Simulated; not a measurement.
The system is EuGe3Pt, space group I4mm.

It takes space group I4mm (No. 107, tetragonal). Conventional cell: a = 4.463 Å, b = 4.463 Å, c = 10.062 Å, α = 90.00°, β = 90.00°, γ = 90.00°. Nearest to Eu lie 12 Ge at 3.30 to 3.41 Å and 5 Pt at 3.49 to 3.55 Å. Ge has 1 Pt at 2.45 Å and 4 Ge at 2.68 Å and 4 Eu at 3.30 Å nearest. Ge has 2 Pt at 2.49 Å and 6 Ge at 2.68 to 3.16 Å and 4 Eu at 3.31 to 3.41 Å nearest. Nearest to Pt lie 5 Ge at 2.45 to 2.49 Å and 5 Eu at 3.49 to 3.55 Å. Farther neighbours are not listed.

```
Eu Ge Pt
1.0
    -4.46330    4.46330   10.06250
     0.00000    0.00000   10.06250
     0.00000    4.46330    0.00000
Eu Ge Pt
2 6 2
Direct
  0.00000 0.00000 0.00000
  0.50000 0.00000 0.00000
  0.00000 0.40450 0.00000
  0.50000 0.40450 0.00000
  0.00000 0.25688 0.50000
  0.50000 0.25688 0.50000
  0.50000 0.75688 0.50000
  0.00000 0.75688 0.50000
  0.00000 0.64751 0.00000
  0.50000 0.64751 0.00000
```

Method: LDA with U = 6 eV on Eu f; plane-wave spin-polarised DFT, collinear, default PAW files, self-consistent single point. Settings: cutoff 420 eV, 6×12×12 k-mesh, Fermi-Dirac occupations, smearing width 0.1 eV, search for lower states off, initial order antiferro q=(1/2,1/2,1/2) +-, supercell matrix ([2, 0, 0], [1, 1, 0], [1, 0, 1]), start orbitals atoms, PAW set soft 2, starting moments 7 -7 0 0 0 0 0 0 0 0 μB. Functional: LDA with U = 6 eV on Eu f. The cell is a database entry; whether it is the phase that this substance takes at low temperature was not checked, so the results belong to this structure alone. The program's own search for lower states was off in the run that this rests on. The 4f shell is half filled, so it carries no orbital moment to first order.

Question: Predict the site moment.

By Hund's rule a half-filled 4f shell holds seven parallel spins, so Eu carries about 7 μB. Opposed moments of equal size cancel, so the cell has no net moment. Symmetry leaves 4 kinds of site among the 10 atoms, and equivalent atoms carry values of equal size. Of the site moment by atom, the largest in size is 6.92 μB, on Eu1.

Site moment by atom:

```
atom  site moment (μB)
 Eu1              6.92
 Eu2             -6.92
 Ge3              0.00
 Ge4              0.00
 Ge5              0.00
 Ge6              0.00
 Ge7              0.00
 Ge8              0.00
 Pt9              0.01
Pt10             -0.01
```

The run (SCF, LDA+U, spin-polarised, EuGe3Pt, 10 atoms, k-mesh 6×12×12, cutoff 420 eV) took 2.4 min on 4 threads of Intel Xeon Platinum 8259CL at 2.50GHz (Skylake/Cascade Lake), shared host.

[Logs and program files are shortened in this print: banners, set-up blocks, solver, clock and traceback lines can be left out without a mark of their own.]

[Logs are printed without paths, hosts, clocks, repeated set-up lines and the standing remarks that a program may print on its own settings, such as how far it seeks lower states.]

[Hosts, paths, dates, database ids (printed as entryN), source tags and the programs' standing remarks are cut or masked in the printed files.]

[Where a cell is said to come from a database of computed structures, the database is the Materials Project.]
